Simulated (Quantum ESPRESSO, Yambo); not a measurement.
Related calculations, starting from TiO2 (Rutile).

```xyz
6
Lattice="4.5922 0.0000 0.0000 0.0000 4.5922 0.0000 0.0000 0.0000 2.9574" Properties=species:S:1:pos:R:3 pbc="T T T"
Ti    0.0000    0.0000    0.0000
Ti    2.2961    2.2961    1.4787
O     1.4004    1.4004    0.0000
O     0.8957    3.6965    1.4787
O     3.1918    3.1918    0.0000
O     3.6965    0.8957    1.4787
```

The cell and positions come from the Crystallography Open Database and are kept as given unless a step says otherwise.

G0W0 on PBE (4×4×4 mesh, Godby-Needs plasmon pole) with the bands raised and the other setting held. Program: Yambo 5.3.0.

| run | 1000 / bands | G0W0 gap (eV) |
| --- | --- | --- |
| 284 bands, screening to 122.5 eV | 3.521 | 3.292 |
| 210 bands, screening to 122.5 eV | 4.762 | 3.316 |
| 89 bands, screening to 122.5 eV | 11.24 | 3.406 |
| 56 bands, screening to 122.5 eV | 17.86 | 3.451 |
| 39 bands, screening to 122.5 eV | 25.64 | 3.553 |

Question: Fit the values against 1000 / bands by a straight line and predict the withheld run, 144 bands, screening to 122.5 eV (1000 / bands = 6.944). How good is the prediction?

Least squares: the means are x = 12.6 and y = 3.403 eV; Σ(x − x̄)(y − ȳ) = 3.892 and Σ(x − x̄)² = 343.4, so the slope is 0.01133.

G0W0: 3.260 +0.01133 x eV, with an r.m.s. residual of 0.010 eV. It predicts 3.339 eV; the run gave 3.353 eV, a miss of +0.014 eV, 5 % of the range of the series. The prediction is good.

An intercept here is a limit in this one setting alone. Bands and cutoff are coupled, so one setting never gives the basis limit.

Limits: not at the basis limit; coarse k mesh.

Measured cost of this study's runs, whether or not they are used above (PBE, TiO2, 6 atoms, cutoff 76 Ry), on shared hosts:

| program | run | k-mesh | bands | hardware | wall time |
| --- | --- | --- | --- | --- | --- |
| Quantum ESPRESSO's pw.x | SCF | 4×4×8 | – | 8 MPI ranks of Arm Neoverse V2 | 20 s |
| Quantum ESPRESSO's pw.x | states at fixed density | 4×4×4 | 284 | 8 MPI ranks of Arm Neoverse V2 | 54 s |

Each time is that of one step. Some steps read the files of earlier runs, which need not all be listed here.

[Paths, hosts, dates, memory and timing lines, banners, echoed tables and standing remarks are left out of the program output.]

[Logs are printed without paths, hosts, clocks, repeated set-up lines and the standing remarks that a program may print on its own settings, such as how far it seeks lower states.]

[Runs of the session that timed out or met a known fault of the program may be left out.]

[Hosts, paths, dates, database ids (printed as entryN), source tags and the programs' standing remarks are cut or masked in the printed files.]

[This study's Quantum ESPRESSO runs used version 7.5.]
